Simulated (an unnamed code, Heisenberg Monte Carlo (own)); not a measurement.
# LiPtF6: the spin model worked by hand

The couplings of LiPtF6 come from one DFT run. What ordering temperature do they give in mean field, and can the program's values be reproduced by hand?

Calculated with the unnamed code; LDA with U = 1.5 eV on Pt d; plane-wave spin-polarised DFT, collinear, default PAW files, exchange couplings from one run's states.

In doubt: couplings from runs with rigid moments are approximate, which bears on exchange couplings and what follows from them.

### 1. The starting structure

Symmetry: R-3, No. 148, trigonal system. The conventional cell has a = 4.920 Å, b = 4.920 Å, c = 13.498 Å, α = 90.00°, β = 90.00°, γ = 120.00°. Li has 6 F at 1.98 Å nearest. Pt has 6 F at 1.91 Å nearest. Nearest to F lie 1 Pt at 1.91 Å and 1 Li at 1.98 Å. Farther neighbours and most contacts between anions are not listed.

Coordinates:

```cif
data_structure
_symmetry_space_group_name_H-M 'R-3:H'
_symmetry_Int_Tables_number 148
_cell_length_a 4.9200
_cell_length_b 4.9200
_cell_length_c 13.4981
_cell_angle_alpha 90.000
_cell_angle_beta 90.000
_cell_angle_gamma 120.000
_cell_volume 282.97
loop_
_atom_site_label
_atom_site_type_symbol
_atom_site_symmetry_multiplicity
_atom_site_Wyckoff_symbol
_atom_site_fract_x
_atom_site_fract_y
_atom_site_fract_z
_atom_site_occupancy
Li1 Li 3 b 0.33333 0.66667 0.16667 1
Pt1 Pt 3 a 0.00000 0.00000 0.00000 1
F1 F 18 f 0.99043 0.63877 0.25115 1
```

### 2. The couplings

The input, input.yaml:

```yaml
crystal:
  lattice:
    - [2.4600153177, 1.4202905059, 4.4993578385]
    - [-2.4600153177, 1.4202905059, 4.4993578385]
    - [0.0, -2.8405810118, 4.4993578385]
  atoms:
    - { symbol: Li, position: [0.5, 0.5, 0.5] }
    - { symbol: Pt, position: [0.0, 0.0, 0.0], spin: 0.3 }
    - { symbol: F, position: [0.38761619, 0.1005187, 0.75841737] }
    - { symbol: F, position: [0.75841737, 0.38761619, 0.1005187] }
    - { symbol: F, position: [0.1005187, 0.75841737, 0.38761619] }
    - { symbol: F, position: [0.61238381, 0.8994813, 0.24158263] }
    - { symbol: F, position: [0.24158263, 0.61238381, 0.8994813] }
    - { symbol: F, position: [0.8994813, 0.24158263, 0.61238381] }
magnetization:
  spin_polarized: true
kpoints:
  mp_grid: { grid: [8, 8, 8] }
  band_path:
    path:
      - [0.0, 0.0, 0.0]
      - [-0.5, -0.5, -0.5]
      - [-0.5, -0.2330963283, -0.7669036717]
      - [-0.2330963283, 0.2330963283, -0.5]
      - [0.0, 0.0, -0.5]
      - [0.0, 0.0, 0.0]
      - [0.0, 0.3665481641, -0.3665481641]
    npoints: 11
hamiltonian:
  xc: lda
  hubbard:
    sites: [{ species: Pt, l: d, u_eff: 1.5, starting_ns: occupation_matrices }]
    projectors: ortho-atomic
scf:
  occupations: { method: fermi_dirac, width: 0.02 }
  lower_state_search: "off"
output:
  write_bands: true
  eigenstates:
    nscf_kmesh: { grid: [8, 8, 8] }
    top_band: c64
    exchange_couplings: { magnetic: [{ species: Pt }] }
checkpoint:
  read: ground.run
```

Command:

```sh
$ dft run input.yaml --threads 4 --pin off --max-ram 8192MiB --backend cpu --events-out ev --progress --plain --runs-dir out
```

Numbers of over 12 decimals in the logs are rounded to 6 here.

Log:

```text
[...]
k-point 0 ↑: bands = [... 28 lower, 0.8285, 1.8849, 2.2121, 2.2121, 5.9067, 5.9067, 9.3410, 14.8753, ... 4 higher]
  k-point 1 ↑: bands = [... 28 lower, 0.9229, 1.9534, 2.1869, 2.2537, 5.8721, 5.8930, 9.5614, 15.0229, ... 4 higher]
  k-point 2 ↑: bands = [... 28 lower, 0.8998, 2.0357, 2.1162, 2.3584, 5.7813, 5.8654, 10.1597, 14.6980, ... 4 higher]
  k-point 89 ↓: bands = [... 28 lower, 0.9812, 2.5696, 2.6583, 2.6583, 5.9000, 5.9000, 11.0416, 12.8358, ... 4 higher]
Occupation matrices written to <dir>
[key lines of the parts left out:]
SCF converged after 12 iterations
Magnetization: 0.9995 μB (31.9997 up, 31.0003 down)
Free energy (F): -17204.970662 eV
Fermi energy:    2.665469 eV
```

It took 6.8 min on 4 threads of Arm Neoverse V1, shared host; peak memory 2 GiB; 27 min of CPU time.

This run about the ferromagnetic state, at constrained moments, gave the couplings below. The convention is E = −Σ J_ij e_i·e_j over ordered pairs of unit vectors, so every pair counts twice and J > 0 favours parallel moments. The Pt atoms that carry the moments see the same couplings, so one of them stands for all; s is +1 for neighbours whose moment is parallel in this state and −1 for opposed ones.

```tsv
distance (Å)	neighbours z	s	J (meV)
4.92	6	+1	1.64
5.32	6	+1	2.37
7.25	6	+1	-0.112
8.52	6	+1	-0.0076
8.76	6	+1	-0.0367
8.76	6	+1	-0.17
9.44	6	+1	-0.21
9.84	6	+1	-0.0219
10.64	6	+1	-0.0726
```

Shells beyond 10.64 Å are left out: from this cut on the running sum stays, over the next shells, within 2.5 % of the sum out to 11.2 Å, so closeness to the program's value is partly built in; the exercise shows the formula.

### 3. Mean-field temperature

Replace the neighbours of one spin by their thermal mean, ⟨e_j⟩ = s_j m ẑ. Since each pair enters the energy twice, the spin feels E = −h e_z with h = 2 J₀ m and J₀ = Σ z s J. A classical unit vector in this field has m = L(h/k_BT), and the Langevin function starts as L(x) ≈ x/3. A solution with m ≠ 0 first appears where 2 J₀/(3 k_BT) = 1.

| distance (Å) | z × s × J | term (meV) | running J₀ (meV) | 2 J₀/3k_B (K) |
| --- | --- | --- | --- | --- |
| 4.92 | 6 × (+1) × (1.64) | 9.84 | 9.84 | 76.1 |
| 5.32 | 6 × (+1) × (2.37) | 14.2 | 24.1 | 186 |
| 7.25 | 6 × (+1) × (-0.112) | -0.672 | 23.4 | 181 |
| 8.52 | 6 × (+1) × (-0.0076) | -0.0456 | 23.3 | 181 |
| 8.76 | 6 × (+1) × (-0.0367) | -0.220 | 23.1 | 179 |
| 8.76 | 6 × (+1) × (-0.17) | -1.02 | 22.1 | 171 |
| 9.44 | 6 × (+1) × (-0.21) | -1.26 | 20.8 | 161 |
| 9.84 | 6 × (+1) × (-0.0219) | -0.131 | 20.7 | 160 |
| 10.64 | 6 × (+1) × (-0.0726) | -0.436 | 20.3 | 157 |

With k_B = 0.08617 meV/K: T = 2 × 20.28 / (3 × 0.08617) = 157 K. The program, summing all shells, gives 157 K.

### 4. Spin waves

A small precession e_i ∝ exp(iq·R_i) about the ferromagnet obeys ħω(q) = (2g/μ)[J(0) − J(q)], without damping, with g = 2, μ = 1.002 the moment in Bohr magnetons that a rotation carries, and J(q) = Σ J cos(q·R). At the point H2, q = (-0.500, -0.233, -0.767) in fractions of the reciprocal vectors:

| distance (Å) | z | Σ cos(q·R) | (z − Σ cos) × J (meV) |
| --- | --- | --- | --- |
| 4.92 | 6 | -2.38 | 13.7 |
| 5.32 | 6 | -1.58 | 18.0 |
| 7.25 | 6 | 1.91 | -0.458 |
| 8.52 | 6 | 3.25 | -0.0209 |
| 8.76 | 6 | 1.54 | -0.164 |
| 8.76 | 6 | 1.54 | -0.758 |
| 9.44 | 6 | 1.58 | -0.929 |
| 9.84 | 6 | -2.09 | -0.177 |
| 10.64 | 6 | -1.91 | -0.574 |

The sum is 28.6 meV, so ħω = 4 × 28.62 / 1.002 = 114 meV. The program's branch has 114 meV there.

### 5. Long waves

For small q, 1 − cos(q·R) ≈ (q·R)²/2, and the mean over directions gives q²R²/6. So ħω = D q² with D = (4/μ) Σ z J R²/6 = 222 meV Å² from the listed shells; the program's fit gives 233 meV Å². The two agree.

### 6. A check against total energies

The energy of a collinear order is −Σ z s J a spin, with the signs s of that order. Summed by program over every pair out to 11.2 Å, against the free energies of self-consistent runs at a smearing of 0.02 eV (meV a magnetic atom, above «ferro +»; q in fractions of the reciprocal vectors of the smallest cell):

| typed order | from the couplings | self-consistent | largest moment (μB) |
| --- | --- | --- | --- |
| antiferro q=(0,0,1/2) +− | 18.6 | 14.6 | 0.26 |
| antiferro q=(1/2,1/2,1/2) +− | 24.4 | 15.2 | 0.25 |
| antiferro q=(0,1/2,1/2) +− | 28.5 | 21.3 | 0.22 |

### 7. Summary of results

| Quantity | Value |
| --- | --- |
| J₀ from the table | 20.3 meV |
| mean-field temperature by hand | 157 K |
| mean-field temperature of the program | 157 K |
| magnon at H2, by hand and by the program | 114 and 114 meV |
| spin-wave stiffness, by hand and by the program | 222 and 233 meV Å² |

In words: The table gives J₀ = 20.3 meV and a mean-field temperature of 157 K, 0.15 % from the program's value. Summed by distance, the neighbours at 5.32 Å support the order most, with 14.2 meV. The negative terms, 7 of 9, work against the order and lower J₀ by 3.78 meV together. The couplings miss the energies of the other orders by up to 61 %; leaving out the last 1 Å of pairs moves the sums by up to 0.202 meV. Fluctuations lower the estimate: 100 K by Tyablikov, 110 K by Monte Carlo (own code), smoothed heat-capacity peak and 120 K by its susceptibility peak, against 157 K in mean field.

To bear in mind: In sibling runs with other settings (the kind of rotation; 1 of 1 at rigid moments) this order has 42.6 K in mean field. This exercise is set only for crystals whose listed pairs give the program's mean-field value within 4 %, so that agreement is no test of the method. Temperatures are for classical spins of fixed length. The cell is a computed entry of a database, at its computed volume; whether it is the phase that this substance takes at low temperature was not checked, so the results belong to this structure alone. The self-consistent state leaves out spin–orbit coupling, though moments sit on 4d or 5d atoms. The program's own search for lower states was off in the run that this rests on.

[Logs and program files are shortened in this print: banners, set-up blocks, solver, clock and traceback lines can be left out without a mark of their own.]

[Logs are printed without paths, hosts, clocks, repeated set-up lines and the standing remarks that a program may print on its own settings, such as how far it seeks lower states.]

[Hosts, paths, dates, database ids (printed as entryN), source tags and the programs' standing remarks are cut or masked in the printed files.]

[Where a cell is said to come from a database of computed structures, the database is the Materials Project.]
